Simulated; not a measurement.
# Decaying states in the gap of NaYF4

Aim: the decay constants that govern tunnelling through NaYF4.

Method: PBE DFT, plane waves, PAW files, in the first sound run; inputs show where later runs differ.

## (1) Set-up

It takes space group P4/mmm (No. 123, tetragonal). The conventional cell has a = 3.781 Å, b = 3.781 Å, c = 5.427 Å, α = 90.00°, β = 90.00°, γ = 90.00°. Na has 8 F at 2.38 Å nearest. Y has 8 F at 2.28 Å nearest. Nearest to F lie 2 Y at 2.28 Å and 2 Na at 2.38 Å. Farther neighbours and most contacts between anions are not listed.

## (2) Band edges

The energy window and the wavevectors of the next steps follow from the band edges, so these are searched first, off the mesh as well.

input.yaml

```yaml
crystal:
  lattice:
    - [3.78100265, 0.0, 0.0]
    - [0.0, 3.78100265, 0.0]
    - [0.0, 0.0, 5.42658271]
  atoms:
    - { symbol: Na, position: [0.0, 0.0, 0.0] }
    - { symbol: "Y", position: [0.5, 0.5, 0.5] }
    - { symbol: F, position: [0.5, 0.0, 0.73387451] }
    - { symbol: F, position: [0.0, 0.5, 0.26612549] }
    - { symbol: F, position: [0.5, 0.0, 0.26612549] }
    - { symbol: F, position: [0.0, 0.5, 0.73387451] }
kpoints:
  mp_grid: { grid: [6, 6, 4] }
  band_path: { path: [VBM, CBM], npoints: 30 }
scf:
  occupations: { method: fixed }
hamiltonian:
  xc: pbe
output:
  eigenvalues: true
```

Command:

```bash
$ dft run input.yaml --threads 2 --pin off --max-ram 4096MiB --backend cpu --events-out ev --progress --plain --runs-dir out
```

Numbers of over 12 decimals in the logs are rounded to 6 here.

Output:

```text
Engine: dft, x86_64-unknown-linux-gnu
Pseudopotentials: kind: paw
Pseudopotential: Na, paw, valence charge 9, recommended cutoff 420 eV (normal), Na.paw
Pseudopotential: Y, paw, valence charge 11, recommended cutoff 420 eV (normal), Y.paw
Pseudopotential: F, paw, valence charge 7, recommended cutoff 420 eV (normal), F.paw
Functional definition: PBE
  parameter kappa = 0.804
  parameter beta = 0.066725
  exchange = pbe_x(kappa = kappa, mu = beta*pi^2/3)
  correlation = pbe_c(beta = beta)
Crystal: 6 atoms, lattice volume = 77.578 Å³
Basis set: ecut = 420 eV, 1491 PW (Γ)
Bands: 30, of which v1, the nominal top of the filled ones, is band 24 counted from 1 (23 counted from 0)
Symmetry: 16 space group operations
Space group: P4/mmm (ITA 123), of the structure as read, at distance tolerance 4.3e-5 Å
k-points: 30 of 144
Non-local potential: Na, projectors of the file, l = 0: 3, l = 1: 2, l = 2: 1
Non-local potential: Y, projectors of the file, l = 0: 3, l = 1: 2, l = 2: 2, l = 3: 1
Non-local potential: F, projectors of the file, l = 0: 2, l = 1: 2, l = 2: 1
PAW form: soft (Blöchl's): semilocal exchange-correlation on the pseudo side does not see the compensation charge
PAW one-centre angular grid: Na, 110 points (default); XC on 64 Gauss nodes
PAW one-centre angular grid: Y, 590 points (default); XC on 64 Gauss nodes
PAW one-centre angular grid: F, 110 points (default); XC on 64 Gauss nodes
Initial density: superposition of atomic densities (neutral atoms: chi_scale 0, normalization atom), corrected by the library's trained network
Initial wavefunctions: pseudopotential atomic-orbital guess
Functional: x = pbe(κ = 0.804, μ = 0.219515), c = pbe(β = 0.066725)
SCF iter   1: F=—  HF=-8579.508882 eV  |F-HF|=—  |Δ(HF+E_count)|=         —  Δρ=7.66e-4  dr2=2.47e-4  ethr=1.77e-3  ⟨swp⟩=4.1  Hψ=3395  notcnv=0  defer=101
preconditioner: auto → Resta (q_TF=auto, 2.518 Å⁻¹)  ε∞=3.2  [insulator: Δε(μ)=7.136 eV  Ē_g=18.902 eV  n_scr=20 (ndim 8)  ℏωp=28.0 eV  f_vac=0.129  ε∞_Penn≈3.2]
SCF iter   2: F=—  HF=-8579.509377 eV  |F-HF|=—  |Δ(HF+E_count)|=   4.95e-4  Δρ=4.01e-4  dr2=7.15e-5  ethr=5.15e-7  ⟨swp⟩=2.0  Hψ=1920  notcnv=0  defer=120
SCF iter   3: F=—  HF=-8579.509759 eV  |F-HF|=—  |Δ(HF+E_count)|=   3.82e-4  Δρ=1.77e-4  dr2=2.00e-5  ethr=1.49e-7  ⟨swp⟩=2.0  Hψ=1553  notcnv=0  defer=111
SCF iter   4: F=—  HF=-8579.509834 eV  |F-HF|=—  |Δ(HF+E_count)|=   7.45e-5  Δρ=4.38e-5  dr2=2.58e-6  ethr=4.17e-8  ⟨swp⟩=2.0  Hψ=1505  notcnv=0  defer=120
iter 5 did not close the SCF: its close was put off for the readings that it lacked (scf_convergence_deferred on its scf_iter line)
SCF iter   5: F=-8579.509841 eV  HF=-8579.509841 eV  |F-HF|=1.38e-7  |Δ(HF+E_count)|=   6.69e-6  Δρ=1.16e-5  dr2=7.32e-8  ethr=5.37e-9  ⟨swp⟩=2.0  Hψ=1450  notcnv=0  defer=120
SCF iter   6: F=-8579.509841 eV  HF=-8579.509841 eV  |F-HF|=9.72e-9  |Δ(HF+E_count)|=   1.48e-7  Δρ=2.82e-6  dr2=4.04e-9  ethr=1.53e-10  ⟨swp⟩=6.7  Hψ=3575  notcnv=0
SCF 1 converged in 6 iterations: F = -8579.509841 eV  dr2 = 4.04e-9
  greatest PAW one-centre occupation: 0.999 electrons in one spin orbital (limit 2), on the Na atom at site 0 (counted from 0), in its partial waves of l = 0
NSCF: frozen V_eff on 40 k-points
NSCF: frozen V_eff on 40 k-points
[...]
SCF converged after 6 iterations
Free energy (F): -8579.509841 eV
Harris-Foulkes:  -8579.509841 eV  (|F-HF|=9.72e-9)
Internal energy: -8579.509841 eV  (E = F + TS)
E sigma→0 (E₀):  -8579.509841 eV
Fermi energy:    3.479580 eV
--- Per-component energies (eV) ---
  E_band       = -428.546219
  E_kinetic    = 1257.357676
  E_local      = -4003.279109  (includes V_loc(G=0)·N_el)
  E_nonlocal   = 458.138180
  E_hartree    = 1440.137533
  E_xc         = -535.506439
  E_vxc        = -663.429273  (∫ρ·V_xc dr)
  E_paw        = -3890.969450  (= ΣΔE_a)
  E_vpaw       = -357.617746  (= ΣTr[D̂ρ^β])
  E_aug_tail   = 0.008393  (compensation charges beyond the density's cutoff)
  E_ewald      = -3305.396625
  E_smearing   = -0.000000  (= −TS)
  E_closure    = 0.000000  (closes the sum)
  Σ components = -8579.509841   (vs F -8579.509841, Δ=0.00e0)
--- Band table (eV; the first three rows and the last of 30) ---
  k-point 0: bands = [... 20 lower, 2.8821, 2.9498, 2.9498, 3.1963, 10.6012, 10.7477, 11.4746, 13.5267, ... 2 higher]
  k-point 1: bands = [... 20 lower, 2.8975, 2.9323, 2.9409, 2.9409, 10.8349, 11.1616, 11.4803, 13.6489, ... 2 higher]
  k-point 2: bands = [... 20 lower, 2.9227, 2.9227, 2.9230, 2.9230, 10.9448, 11.4860, 12.4906, 12.5795, ... 2 higher]
  k-point 29: bands = [... 20 lower, 2.1855, 2.7652, 3.3124, 3.4157, 10.8324, 11.6564, 12.4190, 12.4190, ... 2 higher]
```

Elapsed: 9.2 s, on 2 threads of Intel Xeon Platinum 8488C (Sapphire Rapids), shared host; peak memory 0.4 GiB; 8.9 s of CPU time.

Numbers from this step:

```
free energy         : -8579.5098 eV
Fermi energy        : 3.480 eV
gap on the k-mesh   : 7.122 eV
gap on path         : 7.122 eV, by band count; negative where bands overlap
direct gap on path  : 7.241 eV
edge places on path : 0, 1.175 1/A along the path
```

The electronic bands at the labelled points (eV, zero at the Fermi level (highest filled level under fixed occupations); v1 is the highest filled band, c1 the lowest empty one):

| point | v4 | v3 | v2 | v1 | c1 | c2 | c3 |
| --- | --- | --- | --- | --- | --- | --- | --- |
| VBM | -0.65 | -0.65 | -0.23 | 0.00 | 7.24 | 7.72 | 9.15 |
| halfway | -0.57 | -0.54 | -0.46 | -0.32 | 7.57 | 7.81 | 9.12 |
| CBM | -0.60 | -0.53 | -0.53 | -0.28 | 7.12 | 7.27 | 8.00 |

The searched edges give 7.12 eV, as on the mesh.

## (3) Complex bands, plane (001), k-mesh 6×6×4

This step: PBE DFT, plane waves, PAW files; complex bands by layer matching along the plane's normal.

The same crystal is laid in a cell whose first two vectors span the (001) plane (indices of the standard conventional cell, whose axes can be ordered otherwise than in the bulk input). At fixed energy and wavevector in the plane the solver finds all kz, real and complex. A few wavevectors are listed, (0, 0), (-0.5, -0.5) and (0.5, 0) in units of the plane's reciprocal vectors; the slowest state needn't be among them.

input.yaml, as its differences from that of step 2:

```diff
@@ -14,3 +14,2 @@
   mp_grid: { grid: [6, 6, 4] }
-  band_path: { path: [VBM, CBM], npoints: 30 }
 scf:
@@ -21 +20,6 @@
   eigenvalues: true
+  transmission:
+    leads: [[0, 0]]
+    kpoints: [[0.0, 0.0], [-0.5, -0.5], [0.5, 0.0]]
+    e_range: [-1.0, 8.12]
+    de: 0.15
```

Output:

```text
[...]
Crystal: 6 atoms, lattice volume = 77.578 Å³
Basis set: ecut = 420 eV, 1491 PW (Γ)
Bands: 30, of which v1, the nominal top of the filled ones, is band 24 counted from 1 (23 counted from 0)
Symmetry: 16 space group operations
[...]
k-points: 30 of 144
[...]
SCF iter   1: F=—  HF=-8579.508882 eV  |F-HF|=—  |Δ(HF+E_count)|=         —  Δρ=7.66e-4  dr2=2.47e-4  ethr=1.77e-3  ⟨swp⟩=4.1  Hψ=3395  notcnv=0  defer=101
[...]
SCF iter   6: F=-8579.509841 eV  HF=-8579.509841 eV  |F-HF|=9.72e-9  |Δ(HF+E_count)|=   1.48e-7  Δρ=2.82e-6  dr2=4.04e-9  ethr=1.53e-10  ⟨swp⟩=6.7  Hψ=3575  notcnv=0
SCF 1 converged in 6 iterations: F = -8579.509841 eV  dr2 = 4.04e-9
[...]
transmission: 10 of 30 steps passed
transmission: 20 of 30 steps passed
transmission: 30 of 30 steps passed
SCF converged after 6 iterations
Free energy (F): -8579.509841 eV
[...]
Internal energy: -8579.509841 eV  (E = F + TS)
E sigma→0 (E₀):  -8579.509841 eV
Fermi energy:    3.479580 eV
[...]
--- Band table (eV; the first three rows and the last of 30) ---
  k-point 0: bands = [... 20 lower, 2.8821, 2.9498, 2.9498, 3.1963, 10.6012, 10.7477, 11.4746, 13.5267, ... 2 higher]
  k-point 1: bands = [... 20 lower, 2.8975, 2.9323, 2.9409, 2.9409, 10.8349, 11.1616, 11.4803, 13.6489, ... 2 higher]
  k-point 2: bands = [... 20 lower, 2.9227, 2.9227, 2.9230, 2.9230, 10.9448, 11.4860, 12.4906, 12.5795, ... 2 higher]
  k-point 29: bands = [... 20 lower, 2.1855, 2.7652, 3.3124, 3.4157, 10.8324, 11.6564, 12.4190, 12.4190, ... 2 higher]
--- Transmission ---
  basis      : 121 plane waves across, 10 finite elements along
  points     : 3, as listed
  energies   : 61 from -1.000000 to 8.000000 eV about the Fermi level, 0.150000 eV apart; the leads are filled to 3.560804 eV, and channels, transmission and decay are at 3.500000 eV
  crystal 0  : F4Na1Y1, at the sites [0, 0], period 5.4266 Å: whole cells are its period
    offset         : up to 0.0000 Å between an atom of the period and one for which it stands
    channels       : 0.000000e0 a spin
    conductance    : none, the energies end too early or step too widely for 300 K: set another output.transmission.e_range or a lower de, or, where they end at an eighth of basis.ecutwfc, a higher one
    slowest decay  : 0.5260 /Å at (0.0000, 0.0000)
```

Wall time 43 s (2 threads); peak memory 0.48 GiB; 28 s of CPU time.

Numbers from this step:

```yaml
level_to_which_the_leads_are_filled: 3.561 eV from the Fermi level
decay_constant_at_the_filling_level_zone_centre: 0.5260 Å⁻¹
decay_constant_at_the_filling_level_slowest_listed_point: 0.526 Å⁻¹
```

K parallel (0, 0); values up to 1.5 1/Å, a degenerate pair printed once or twice; energies at which all values exceed this have no row. Table of Im kz of the slowest decaying states by energy, zero at the highest filled level on the SCF mesh:

| energy (eV) | decay 1 (Å⁻¹) | decay 2 (Å⁻¹) | decay 3 (Å⁻¹) | decay 4 (Å⁻¹) |
| --- | --- | --- | --- | --- |
| -1.000 | 0.133 | 0.782 | 0.821 | 1.27 |
| -0.550 | 0.107 | 0.407 | 1.24 | - |
| 0.050 | 0.288 | 0.315 | 0.807 | 1.02 |
| 0.500 | 0.388 | 0.414 | 0.895 | 1.15 |
| 0.950 | 0.438 | 0.492 | 0.951 | 1.15 |
| 1.550 | 0.482 | 0.564 | 1.00 | 1.11 |
| 2.000 | 0.504 | 0.604 | 1.03 | 1.07 |
| 2.450 | 0.519 | 0.634 | 1.04 | 1.06 |
| 3.050 | 0.527 | 0.665 | 0.993 | 1.08 |
| 3.500 | 0.526 | 0.682 | 0.954 | 1.09 |
| 3.950 | 0.518 | 0.694 | 0.912 | 1.10 |
| 4.550 | 0.497 | 0.704 | 0.851 | 1.11 |
| 5.000 | 0.471 | 0.708 | 0.800 | 1.12 |
| 5.450 | 0.435 | 0.708 | 0.742 | 1.12 |
| 6.050 | 0.366 | 0.648 | 0.703 | 1.11 |
| 6.500 | 0.289 | 0.552 | 0.694 | 1.11 |
| 6.950 | 0.158 | 0.395 | 0.681 | 1.10 |
| 7.550 | 0.214 | 0.656 | 0.965 | 1.08 |
| 8.000 | 0.433 | 0.630 | 1.06 | 1.10 |

K parallel (-0.5, -0.5); values up to 1.5 1/Å, a degenerate pair printed once or twice; energies at which all values exceed this have no row. The Im kz of the slowest decaying states by energy, zero at the highest filled level on the SCF mesh:

| energy (eV) | decay 1 (Å⁻¹) | decay 2 (Å⁻¹) | decay 3 (Å⁻¹) | decay 4 (Å⁻¹) |
| --- | --- | --- | --- | --- |
| -1.00 | 0.500 | 0.638 | 0.666 | 1.09 |
| -0.70 | 0.705 | 0.711 | 0.920 | - |
| -0.25 | 0.248 | 0.356 | 0.754 | 0.762 |
| 0.05 | 0.363 | 0.453 | 0.789 | 0.825 |
| 0.50 | 0.551 | 0.819 | 0.876 | 0.890 |
| 0.80 | 0.601 | 0.834 | 0.904 | 1.03 |
| 1.10 | 0.641 | 0.847 | 0.927 | 1.09 |
| 1.55 | 0.692 | 0.860 | 0.955 | 1.14 |
| 1.85 | 0.719 | 0.865 | 0.968 | 1.16 |
| 2.30 | 0.755 | 0.870 | 0.979 | 1.19 |
| 2.60 | 0.775 | 0.870 | 0.981 | 1.21 |
| 2.90 | 0.794 | 0.868 | 0.979 | 1.22 |
| 3.35 | 0.818 | 0.862 | 0.965 | 1.23 |
| 3.65 | 0.833 | 0.855 | 0.950 | 1.24 |
| 4.10 | 0.841 | 0.853 | 0.919 | 1.24 |
| 4.40 | 0.829 | 0.866 | 0.893 | 1.24 |
| 4.70 | 0.813 | 0.863 | 0.878 | 1.24 |
| 5.15 | 0.785 | 0.811 | 0.897 | 1.23 |
| 5.45 | 0.760 | 0.771 | 0.910 | 1.19 |
| 5.90 | 0.703 | 0.713 | 0.931 | 1.13 |
| 6.20 | 0.651 | 0.671 | 0.946 | 1.08 |
| 6.50 | 0.592 | 0.614 | 0.963 | 1.02 |
| 6.95 | 0.461 | 0.485 | 0.934 | 0.990 |
| 7.25 | 0.389 | 0.867 | 1.01 | 1.17 |
| 7.70 | 0.0843 | 0.492 | 0.756 | 1.03 |
| 8.00 | 0.595 | 0.671 | 1.05 | 1.13 |

K parallel (0.5, 0); values up to 1.5 1/Å, a degenerate pair printed once or twice; energies at which all values exceed this have no row. Im kz of the slowest decaying states against energy, zero at the highest filled level on the SCF mesh:

| energy (eV) | decay 1 (Å⁻¹) | decay 2 (Å⁻¹) | decay 3 (Å⁻¹) | decay 4 (Å⁻¹) |
| --- | --- | --- | --- | --- |
| -1.000 | 0.120 | 0.474 | 0.474 | 0.517 |
| -0.550 | 0.157 | 0.679 | 0.707 | 0.760 |
| 0.050 | 0.321 | 0.420 | 0.819 | 0.852 |
| 0.500 | 0.422 | 0.516 | 0.888 | 0.923 |
| 0.950 | 0.487 | 0.584 | 0.941 | 0.972 |
| 1.550 | 0.546 | 0.651 | 0.995 | 1.01 |
| 2.000 | 0.577 | 0.688 | 1.02 | 1.03 |
| 2.450 | 0.600 | 0.719 | 1.02 | 1.05 |
| 3.050 | 0.621 | 0.751 | 0.998 | 1.08 |
| 3.500 | 0.630 | 0.770 | 0.970 | 1.10 |
| 3.950 | 0.633 | 0.786 | 0.936 | 1.11 |
| 4.550 | 0.629 | 0.802 | 0.883 | 1.12 |
| 5.000 | 0.616 | 0.811 | 0.839 | 1.13 |
| 5.450 | 0.594 | 0.794 | 0.819 | 1.13 |
| 6.050 | 0.538 | 0.737 | 0.826 | 1.14 |
| 6.500 | 0.467 | 0.698 | 0.831 | 1.11 |
| 6.950 | 0.351 | 0.660 | 0.835 | 1.06 |
| 7.550 | 0.606 | 0.843 | 0.923 | 1.05 |
| 8.000 | 0.199 | 0.484 | 0.556 | 0.851 |

At the listed wavevectors the last open channel is at -0.40 eV and the next at +7.25 eV on the grid, wider than the gap, since narrow bands can fall between grid energies. At +3.50 eV, the grid energy nearest the filling level (the middle of the gap on the SCF mesh), the slowest state at the listed wavevectors decays with κ = 0.526 Å⁻¹, its amplitude falling by e over 1.9 Å. Through 1 nm of this crystal that state's transmission falls by exp(−2 × 0.526 Å⁻¹ × 10 Å) = 2.7e-5.

## (4) Decay over the two-dimensional zone

The listed points could miss the slowest state, so one energy near mid-gap is solved on a mesh of 16×16.

input.yaml, as its differences from that of step 3:

```diff
@@ -20,6 +20,2 @@
   eigenvalues: true
-  transmission:
-    leads: [[0, 0]]
-    kpoints: [[0.0, 0.0], [-0.5, -0.5], [0.5, 0.0]]
-    e_range: [-1.0, 8.12]
-    de: 0.15
+  transmission: { leads: [[0, 0]], kmesh: [16, 16], e_range: [3.56, 3.57], de: 0.05 }
```

Output:

```text
[...]
Crystal: 6 atoms, lattice volume = 77.578 Å³
Basis set: ecut = 420 eV, 1491 PW (Γ)
Bands: 30, of which v1, the nominal top of the filled ones, is band 24 counted from 1 (23 counted from 0)
Symmetry: 16 space group operations
[...]
k-points: 30 of 144
[...]
SCF iter   1: F=—  HF=-8579.508882 eV  |F-HF|=—  |Δ(HF+E_count)|=         —  Δρ=7.66e-4  dr2=2.47e-4  ethr=1.77e-3  ⟨swp⟩=4.1  Hψ=3395  notcnv=0  defer=101
[...]
SCF iter   6: F=-8579.509841 eV  HF=-8579.509841 eV  |F-HF|=9.72e-9  |Δ(HF+E_count)|=   1.48e-7  Δρ=2.82e-6  dr2=4.04e-9  ethr=1.53e-10  ⟨swp⟩=6.7  Hψ=3575  notcnv=0
SCF 1 converged in 6 iterations: F = -8579.509841 eV  dr2 = 4.04e-9
[...]
transmission: 56 of 315 steps passed
transmission: 84 of 315 steps passed
[...]
transmission: 315 of 315 steps passed
SCF converged after 6 iterations
Free energy (F): -8579.509841 eV
[...]
Internal energy: -8579.509841 eV  (E = F + TS)
E sigma→0 (E₀):  -8579.509841 eV
Fermi energy:    3.479580 eV
[...]
--- Band table (eV; the first three rows and the last of 30) ---
  k-point 0: bands = [... 20 lower, 2.8821, 2.9498, 2.9498, 3.1963, 10.6012, 10.7477, 11.4746, 13.5267, ... 2 higher]
  k-point 1: bands = [... 20 lower, 2.8975, 2.9323, 2.9409, 2.9409, 10.8349, 11.1616, 11.4803, 13.6489, ... 2 higher]
  k-point 2: bands = [... 20 lower, 2.9227, 2.9227, 2.9230, 2.9230, 10.9448, 11.4860, 12.4906, 12.5795, ... 2 higher]
  k-point 29: bands = [... 20 lower, 2.1855, 2.7652, 3.3124, 3.4157, 10.8324, 11.6564, 12.4190, 12.4190, ... 2 higher]
--- Transmission ---
  basis      : 121 plane waves across, 7 finite elements along
  points     : 45, standing for a mesh of 16 x 16
  energies   : 1 from 3.560000 to 3.560000 eV about the Fermi level; the leads are filled to 3.560804 eV, and channels, transmission and decay are at 3.560000 eV
  crystal 0  : F4Na1Y1, at the sites [0, 0], period 5.4266 Å: whole cells are its period
[...]
channels       : 0.000000e0 a spin
    conductance    : none, crystal 0 has no channel at the energies, or these end too early or step too widely for 300 K: set another output.transmission.e_range or a lower de, or, where they end at an eighth of basis.ecutwfc, a higher one
    slowest decay  : 0.5253 /Å at (0.0000, 0.0000)
```

Wall time 21 s (2 threads); peak memory 0.48 GiB.

This step gave:

* least decay constant on the mesh: 0.5253 Å⁻¹

Slowest decay constant (1/Å; 0 where a channel is open) over k1 and k2. At 3.5600 eV from the Fermi level.

Ten even steps from '_' (0.525) to '@' (0.829):
```
@@@@%%**++====------====++**%%@@
%%%%##**++====------====++**##%%
##******++==----------==++******
++++++++==----::::::----==++++++
========----::......::----======
======----::....__....::----====
--------::....______....::------
--------::..__________..::------
--------::....______....::------
======----::....__....::----====
========----::......::----======
++++++++==----::::::----==++++++
##******++==----------==++******
%%%%##**++====------====++**##%%
@@@@%%**++====------====++**%%@@
@@@@%%##++====------====++##%%@@
```
Columns: k1 (b1) from -0.5 to 0.438; rows upwards: k2 (b2) from -0.5 to 0.438.

The least value on the mesh is 0.525 Å⁻¹ at +3.56 eV. At that energy the listed points give about 0.525 Å⁻¹ by interpolation, so the mesh holds no clearly slower state.

(Part 1 of 3 ends here.)

[Logs are printed without paths, hosts, clocks, repeated set-up lines and the standing remarks that a program may print on its own settings, such as how far it seeks lower states.]

[Hosts, paths, dates, database ids (printed as entryN), source tags and the programs' standing remarks are cut or masked in the printed files.]
